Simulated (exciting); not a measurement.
# Cl L₂,₃-edge absorption of HfNCl, all-electron BSE, part 2 of 2

How far do the exchange and direct terms reshape the Cl L₂,₃ edge of HfNCl?

exciting sodium; X-ray absorption, core-level Bethe-Salpeter equation, exchange and statically screened direct term, Tamm-Dancoff, all-electron LAPW+lo LDA.

So far. Step 3 (A richer basis for the empty states): Against the first ground state the total energy moves by -10 meV an atom and the gap by 0.00 eV.

### 4. Screening, kernels and BSE for Cl atom 3

The absorber has nearest neighbours 3 Hf at 2.74 Å and 3 N at 3.05 Å (site symmetry 3m).

input.xml

```
<input>
  <title>HfNCl</title>
  <structure speciespath="." autormt="false" epslat="1.0e-5">
    <crystal>
      <basevect>3.3680464904 1.9445425478 17.9961600922</basevect>
      <basevect>-3.3680464904 1.9445425478 17.9961600922</basevect>
      <basevect>0.0000000000 -3.8890850957 17.9961600922</basevect>
    </crystal>
    <species speciesfile="Hf.xml" rmt="2.237">
      <atom coord="0.1212365300 0.1212365300 0.1212365300"/>
      <atom coord="0.8787634700 0.8787634700 0.8787634700"/>
    </species>
    <species speciesfile="Cl.xml" rmt="2.300">
      <atom coord="0.3914014500 0.3914014500 0.3914014500"/>
      <atom coord="0.6085985500 0.6085985500 0.6085985500"/>
    </species>
    <species speciesfile="N.xml" rmt="1.622">
      <atom coord="0.1965584600 0.1965584600 0.1965584600"/>
      <atom coord="0.8034415400 0.8034415400 0.8034415400"/>
    </species>
  </structure>
  <groundstate do="skip" xctype="LDA_PW" ngridk="3 3 3" rgkmax="7" gmaxvr="14" nempty="8" swidth="0.001" maxscl="100" epsengy="1e-5"/>
  <xs xstype="BSE" ngridk="2 2 2" ngridq="2 2 2" vkloff="0.097 0.273 0.493" rgkmax="7" nempty="50" gqmax="3" lmaxapwwf="5" lmaxemat="3" broad="0.01654" tevout="true">
    <energywindow intv="6.389 8.068" points="456"/>
    <screening screentype="full" nempty="77"/>
    <BSE xas="true" xasspecies="2" xasatom="1" xasedge="L23" bsetype="singlet" nstlxas="1 46"/>
    <qpointset>
      <qpoint>0 0 0</qpoint>
    </qpointset>
    <plan>
      <doonly task="xsgeneigvec"/>
      <doonly task="writepmatxs"/>
      <doonly task="scrgeneigvec"/>
      <doonly task="scrwritepmat"/>
      <doonly task="screen"/>
      <doonly task="scrcoulint"/>
    </plan>
  </xs>
</input>
```

input.xml for the exchange start (cutoff and plan only)

```
  gqmax="2.5"
  <plan>
    <doonly task="exccoulint"/>
  </plan>
```

input.xml for the last start (plan only)

```
  <plan>
    <doonly task="bse"/>
  </plan>
```

Started as:

```console
$ OMP_NUM_THREADS=1 mpirun -n 4 exciting
$ OMP_NUM_THREADS=1 mpirun -n 4 exciting
$ OMP_NUM_THREADS=4 exciting
```

Numbers of over 12 decimals in the logs are rounded to 6 here.

Output:

```text
| EXCITING SODIUM started for task xsgeneigvec ( 301)                          =
One-shot GS runs for BSE calculations
One-shot GS runs for k+qmt/2 grids
Info(xsgeneigvec): Generating eigenvectors for Q-point      1
Info(xsgeneigvec): Generation of eigenvectors finished
| EXCITING SODIUM started for task writepmatxs ( 320)                          =
Info(writepmatxs): Momentum matrix elements finished
| EXCITING SODIUM started for task scrgeneigvec ( 401)                         =
One-shot GS runs for BSE calculations
One-shot GS runs for k+qmt/2 grids
Info(xsgeneigvec): Generating eigenvectors for Q-point      1
Using screening GS parameters.
Info(xsgeneigvec): Generation of eigenvectors finished
| EXCITING SODIUM started for task scrwritepmat ( 420)                         =
Info(writepmatxs): Momentum matrix elements finished
Info(scrwritepmat): Momentum matrix elements for screening finished
| EXCITING SODIUM started for task screen ( 430)                               =
Info(screenlauncher): Calculating screening for unshifted q-grid.
Info(screenlauncher): Number of q points:       4
Info(screenlauncher): lowest (partially)  unoccupied state:     39
Info(screenlauncher): highest (partially) occupied state  :     38
Info(screenlauncher): number of occupied states considered:   38
Info(screenlauncher): number of unoccupied states considered:   78
Info(screenlauncher): Starting loop over q-points
Info(screenlauncher): Screening for unshifted q-grid finished
Info(screenlauncher): Screening finished
| EXCITING SODIUM started for task scrcoulint ( 440)                           =
Info(scrcoulintlauncher): Setting up screened Coulomb interaction matrix W.
Info(scrcoulintlauncher): Using momentum transfer vectors from list :   1 to  1
Info(scrcoulintlauncher): Calculating screened Coulomb interaction matrix W
Info(scrcoulintlauncher): Momentum transfer list index: iqmt=  1
Info(scrcoulintlauncher): Momentum transfer: vqmtl=   0.000   0.000   0.000
Info(scrcoulintlauncher): Calculating RR block of W
Info(scrcoulint): Inspecting occupations...
Info(setranges_modxs): Number of non-reduced k-points:        8
Info(setranges_modxs): Number of states considered:       89
Info(setranges_modxs): Number of (partially) occupied states:       10
Info(setranges_modxs): Highest (partially) occupied states:       38
Info(setranges_modxs): Number of (partially) unoccupied states:       51
Info(setranges_modxs): Lowest (partially) unoccupied states:       39
Info(scrcoulint): Selecting transitions...
Info(select_transitions): Inspecting transitions in the  band interval:
  lowest occupied state:   5
  highest occupied state:  10
  lowest unoccupied state:  39
  highest unoccupied state:  84
  Opening gap with a scissor of:      0.000/H      0.000/eV
Info(select_transitions): Number of participating transitions:    2208
Info(scrcoulint): Size of file SCCLI will be about     0.040864 GB
Info(scrcoulint): Using q-grid
Info(scrcoulint): Number of reduced q-points:      4
Info(scrcoulint): Number of non-reduced q-points:      8
Info(scrcoulint): Calculating W(G1,G2,qr) fourier coefficients
Info(scrcoulint): Calculating W matrix elements
Info(scrcoulintlauncher): Screened coulomb interaction finished for iqmt=   1
| EXCITING SODIUM started for task exccoulint ( 441)                           =
Info(exccoulintlauncher): Setting up exchange interaction matrix V.
Info(exccoulintlauncher): Using momentum transfer vectors from list :   1 to  1
Info(exccoulintlauncher):Calculating exchange interaction matrix V
Info(exccoulintlauncher): Momentum transfer list index: iqmt=  1
Info(exccoulintlauncher): Momentum transfer: vqmtl=   0.000   0.000   0.000
Info(exccoulintlauncher): Calculating RR block of V
Info(exccoulint): Inspecting occupations...
Info(setranges_modxs): Number of non-reduced k-points:        8
Info(setranges_modxs): Number of states considered:       89
Info(setranges_modxs): Number of (partially) occupied states:       10
Info(setranges_modxs): Highest (partially) occupied states:       38
Info(setranges_modxs): Number of (partially) unoccupied states:       51
Info(setranges_modxs): Lowest (partially) unoccupied states:       39
Info(exccoulint): Selecting transitions...
Info(select_transitions): Inspecting transitions in the  band interval:
  lowest occupied state:   5
  highest occupied state:  10
  lowest unoccupied state:  39
  highest unoccupied state:  84
  Opening gap with a scissor of:      0.000/H      0.000/eV
Info(select_transitions): Number of participating transitions:    2208
Info(exccoulint): Size of file EXCLI will be about     0.040864 GB
Info(exccoulint): Generating plane wave matrix elements for momentum transfer iqmt=   1
  Timing (in seconds)	   :     447.550
Info(exccoulint): Generating V matrix elements
Info(exccoulint): Zeroing Coulomb potential at G+qmt index:  1
Info(exccoulintlauncher): Exchange interaction finished for iqmt=   1
| EXCITING SODIUM started for task bse ( 445)                                  =
Info(bselauncher): Init time:    2.974507
Info(bselauncher): Setting up and diagonalizing BSE Hamiltonian.
Info(bselauncher): Using momentum transfer vectors from list :   1 to  1
Info(bselauncher): Distributing qmt-points over   1 processes.
Info(bselauncher): BSE type: singlet
Info(bselauncher): Momentum transfer list index: iqmt=  1
Info(bselauncher): Momentum transfer: vqmtl=   0.000   0.000   0.000
Info(bse): Inspecting occupations...
Info(setranges_modxs): Number of non-reduced k-points:        8
Info(setranges_modxs): Number of states considered:       89
Info(setranges_modxs): Number of (partially) occupied states:       10
Info(setranges_modxs): Highest (partially) occupied states:       38
Info(setranges_modxs): Number of (partially) unoccupied states:       51
Info(setranges_modxs): Lowest (partially) unoccupied states:       39
Info(select_transitions): Inspecting transitions in the  band interval:
  lowest occupied state:   5
  highest occupied state:  10
  lowest unoccupied state:  39
  highest unoccupied state:  84
  Opening gap with a scissor of:      0.000/H      0.000/eV
Info(select_transitions): Number of participating transitions:    2208
Info(bse): Selecting transitions...
Info(bse):bsegap (eV):   186.155630
Info(bse): Assembling BSE matrix
  RR/RA blocks of global BSE-Hamiltonian:
  Size of the Hamiltonian:    2208
  Number of k-points:       8
  Distributing matrix to   1 processes
  Local matrix shape   2208 x  2208
Info(bse): max local RAM needed for BSE matrices ~     0.072647 GB
Info(setup_bse_block): Setting up RR part of hamiltonian
Info(setup_bse_block): Singlet spin state
Info(bse): Diagonalizing RR Hamiltonian (TDA)
Info(bse): Invoking Lapack routine ZHEEVR
      2208 eigen solutions found in the interval:
         i1=       1 i2=    2208
Info(bse): Writing excition energies and oscillator strengths to text file.
Info(makespectrum_dist): Making spectrum using formula for coupling with time reversed AR basis.
Info(makespectrum_dist): Using formalism for vanishing momentum transfer.
Info(writederived): Writing quantities derived from the macroscopic dielectric function.
Info(bselauncher): Spectrum finished for iqmt=  1
Info(bselauncher): All done for BSE type singlet
```

The job ended after 21 min (4 MPI ranks of Intel Xeon at 2.70GHz, shared host).

Wall time by task: xsgeneigvec 19 s, writepmatxs 12 s, scrgeneigvec 11 s, scrwritepmat 11 s, screen 6.6 min, scrcoulint 6 min, exccoulint 7.7 min, bse 13 s.

The Cl L₂,₃ spectrum of Cl atom 3 (energy from the Kohn–Sham onset, core level to the lowest empty state found on the meshes used, 185.85 eV; the ground-state mesh sets it, and the shifted mesh has its lowest transition 0.30 eV above it; Im ε scaled to the maximum of the singlet run; cut below the end of the band set):

```
E (eV)  isotropic  ε ⊥ c  ε ∥ c
  -3.0       0.02   0.02   0.02
  -2.5       0.03   0.03   0.03
  -2.0       0.03   0.03   0.03
  -1.5       0.05   0.05   0.05
  -1.0       0.07   0.07   0.07
  -0.5       0.13   0.12   0.14
   0.0       0.19   0.19   0.19
   0.5       0.24   0.24   0.24
   1.0       0.29   0.30   0.28
   1.5       0.32   0.31   0.32
   2.0       0.31   0.30   0.33
   2.5       0.34   0.34   0.35
   3.0       0.36   0.35   0.37
   3.5       0.32   0.32   0.32
   4.0       0.36   0.37   0.35
   4.5       0.50   0.50   0.50
   5.0       0.58   0.60   0.54
   5.5       0.72   0.77   0.62
   6.0       0.83   0.84   0.81
   6.5       0.83   0.83   0.85
   7.0       0.83   0.81   0.88
   7.5       0.91   0.90   0.94
   8.0       0.96   0.97   0.95
   8.5       0.85   0.84   0.86
   9.0       0.85   0.81   0.93
   9.5       0.88   0.86   0.94
  10.0       0.98   0.97   0.98
  10.5       0.98   1.00   0.93
  11.0       0.86   0.89   0.81
  11.5       0.80   0.81   0.78
  12.0       0.85   0.85   0.85
  12.5       0.83   0.83   0.84
  13.0       0.75   0.74   0.76
  13.5       0.69   0.70   0.68
  14.0       0.73   0.76   0.68
  14.5       0.80   0.80   0.80
  15.0       0.70   0.66   0.79
  15.5       0.66   0.61   0.76
  16.0       0.67   0.66   0.70
  16.5       0.68   0.70   0.65
  17.0       0.64   0.66   0.61
  17.5       0.63   0.67   0.56
  18.0       0.66   0.70   0.57
  18.5       0.66   0.70   0.57
  19.0       0.61   0.63   0.56
  19.5       0.54   0.55   0.51
  20.0       0.52   0.52   0.51
  20.5       0.52   0.51   0.54
```

Maxima (height): 6.2 eV (0.86), 7.9 eV (0.97), 10.2 eV (1.00), 11.9 eV (0.85), 14.3 eV (0.80), 16.3 eV (0.69) and 17.9 eV (0.66); 1 lower ones aren't listed.

The Hamiltonian has 2208 rows. The lowest groups of eigenvalues and the brightest ones, on the scale above (the program counts from the shifted mesh's onset, 0.30 eV higher). Core spinors bring spin-forbidden partners, so dark means forbidden by spin or by symmetry, and the shifted mesh splits states that symmetry would keep together:

```
energy (eV)  states within 10 meV  relative strength
     -1.265                     4              0.053
     -0.429                     4               0.23
     -0.276                     4              0.060
     -0.221                     4               0.15
     -0.156                     4               0.08
      0.014                     4               0.17
      5.515                     6               0.64
      6.131                     4               1.00
      7.827                     2               0.67
      8.062                     4               0.91
      8.886                     6               0.66
      9.111                     6               0.66
     12.391                     6               0.76
```

### 5. Independent particles

Changes to input.xml since step 4:

```diff
@@ -25,3 +25,3 @@
     <screening screentype="full" nempty="77"/>
-    <BSE xas="true" xasspecies="2" xasatom="1" xasedge="L23" bsetype="singlet" nstlxas="1 46"/>
+    <BSE xas="true" xasspecies="2" xasatom="1" xasedge="L23" bsetype="IP" nstlxas="1 46"/>
     <qpointset>
@@ -30,8 +30,3 @@
     <plan>
-      <doonly task="xsgeneigvec"/>
-      <doonly task="writepmatxs"/>
-      <doonly task="scrgeneigvec"/>
-      <doonly task="scrwritepmat"/>
-      <doonly task="screen"/>
-      <doonly task="scrcoulint"/>
+      <doonly task="bse"/>
     </plan>
```

Started as:

```console
$ OMP_NUM_THREADS=4 exciting
```

Output:

```text
| EXCITING SODIUM started for task bse ( 445)                                  =
Info(bselauncher): Init time:    2.225568
Info(bselauncher): Setting up and diagonalizing BSE Hamiltonian.
Info(bselauncher): Using momentum transfer vectors from list :   1 to  1
Info(bselauncher): Distributing qmt-points over   1 processes.
Info(bselauncher): BSE type: IP
Info(bselauncher): Momentum transfer list index: iqmt=  1
Info(bselauncher): Momentum transfer: vqmtl=   0.000   0.000   0.000
Info(bse): Inspecting occupations...
Info(setranges_modxs): Number of non-reduced k-points:        8
[...]
highest unoccupied state:  84
  Opening gap with a scissor of:      0.000/H      0.000/eV
Info(select_transitions): Number of participating transitions:    2208
Info(bse): Selecting transitions...
Info(bse):bsegap (eV):   186.155630
Info(bse): IP requested, nothing much to do
Info(bse): Writing excition energies and oscillator strengths to text file.
Info(makespectrum_dist): Making spectrum using formula for coupling with time reversed AR basis.
Info(makespectrum_dist): Using formalism for vanishing momentum transfer.
Info(writederived): Writing quantities derived from the macroscopic dielectric function.
Info(bselauncher): Spectrum finished for iqmt=  1
Info(bselauncher): All done for BSE type IP
```

The job ended after 4.5 s (4 threads).

Maxima (height): 13.1 eV (0.88), 15.9 eV (0.92), 16.8 eV (0.87), 17.7 eV (0.89) and 19.6 eV (0.85); 3 lower ones aren't listed. The spectrum differs from the singlet run by 47 % r.m.s. Moving the earlier curve by +5.5 eV leaves 14 %. The highest maximum lies at 15.9 eV (0.92), against 10.2 eV (1.00).

### 6. Exchange alone

Changes to input.xml since step 5:

```diff
@@ -25,3 +25,3 @@
     <screening screentype="full" nempty="77"/>
-    <BSE xas="true" xasspecies="2" xasatom="1" xasedge="L23" bsetype="IP" nstlxas="1 46"/>
+    <BSE xas="true" xasspecies="2" xasatom="1" xasedge="L23" bsetype="RPA" nstlxas="1 46"/>
     <qpointset>
```

Started as:

```console
$ OMP_NUM_THREADS=4 exciting
```

Output:

```text
| EXCITING SODIUM started for task bse ( 445)                                  =
Info(bselauncher): Init time:    2.116269
Info(bselauncher): Setting up and diagonalizing BSE Hamiltonian.
Info(bselauncher): Using momentum transfer vectors from list :   1 to  1
Info(bselauncher): Distributing qmt-points over   1 processes.
Info(bselauncher): BSE type: RPA
Info(bselauncher): Momentum transfer list index: iqmt=  1
Info(bselauncher): Momentum transfer: vqmtl=   0.000   0.000   0.000
Info(bse): Inspecting occupations...
Info(setranges_modxs): Number of non-reduced k-points:        8
[...]
Info(setup_bse_block): Setting up RR part of hamiltonian
Info(setup_bse_block): Using RPA approximation
Info(bse): Diagonalizing RR Hamiltonian (TDA)
Info(bse): Invoking Lapack routine ZHEEVR
      2208 eigen solutions found in the interval:
         i1=       1 i2=    2208
Info(bse): Writing excition energies and oscillator strengths to text file.
Info(makespectrum_dist): Making spectrum using formula for coupling with time reversed AR basis.
Info(makespectrum_dist): Using formalism for vanishing momentum transfer.
Info(writederived): Writing quantities derived from the macroscopic dielectric function.
Info(bselauncher): Spectrum finished for iqmt=  1
Info(bselauncher): All done for BSE type RPA
```

Elapsed: 12 s, on 4 threads.

Maxima (height): 13.1 eV (0.84), 15.9 eV (0.90), 16.8 eV (0.86), 17.7 eV (0.89) and 19.6 eV (0.87); 3 lower ones aren't listed; the curve is highest at the end of the window. The spectrum differs from the independent-particle run by 4 % r.m.s.

### 7. The levels of theory side by side

```
  level  curve passes 0.15 (eV)  highest maximum (eV)  its height
     IP                     3.1                  15.9        0.92
    RPA                     3.2                  15.9        0.90
singlet                    -0.3                  10.2        1.00
```

```
E (eV)    IP   RPA  singlet
  -3.0  0.01  0.01     0.02
  -2.0  0.01  0.01     0.03
  -1.0  0.01  0.01     0.07
   0.0  0.02  0.02     0.19
   1.0  0.04  0.03     0.29
   2.0  0.07  0.07     0.31
   3.0  0.14  0.13     0.36
   4.0  0.18  0.17     0.36
   5.0  0.21  0.20     0.58
   6.0  0.24  0.22     0.83
   7.0  0.27  0.25     0.83
   8.0  0.37  0.34     0.96
   9.0  0.43  0.40     0.85
  10.0  0.57  0.53     0.98
  11.0  0.64  0.60     0.86
  12.0  0.74  0.69     0.85
  13.0  0.87  0.83     0.75
  14.0  0.83  0.81     0.73
  15.0  0.79  0.77     0.70
  16.0  0.91  0.89     0.67
  17.0  0.86  0.86     0.64
  18.0  0.87  0.88     0.66
  19.0  0.78  0.79     0.61
  20.0  0.83  0.85     0.52
```

### 8. Summary of results

```json
{
  "absorber and edge": "Cl L₂,₃, atom 3",
  "surroundings": "nearest neighbours 3 Hf at 2.74 Å and 3 N at 3.05 Å (site symmetry 3m)",
  "first bright state": "-1.26 eV from the Kohn–Sham onset, on this mesh",
  "highest maximum": "10.2 eV",
  "cost of the BSE run": "21 min on 4 MPI ranks of Intel Xeon at 2.70GHz, shared host; the last task ran on as many threads"
}
```

Is a core exciton bound? Yes on this mesh: the first bright state (over 5 % of the brightest) lies at -1.26 eV from the Kohn–Sham onset and at -1.57 eV from the lowest bare transition of its own mesh. Exchange alone changes the independent-particle spectrum by 4 % r.m.s. With 8 k points the binding energies are rough, and fine structure above the first lines is partly noise of the mesh. Exchange and the short-range direct term aren't converged in the kernel cutoff. The zero comes from the unshifted 3×3×3 ground-state mesh; it is exact only where the band minimum lies on that mesh. The conduction states carry no spin here, so the exchange coupling to the spinor core hole is only partly held. The Kohn–Sham onset, 186 eV, is no photon energy: the scale needs a rigid shift. Bands and screening come from semilocal DFT, whose small gap overscreens. Vibrations and energy-dependent lifetimes are left out. The structure is a Materials Project entry, computed there, and may be a hypothetical form.

[Banner, clock and machine lines of the logs are left out without a mark of their own.]

[Logs are printed without paths, hosts, clocks, repeated set-up lines and the standing remarks that a program may print on its own settings, such as how far it seeks lower states.]

[Hosts, paths, dates, database ids (printed as entryN), source tags and the programs' standing remarks are cut or masked in the printed files.]
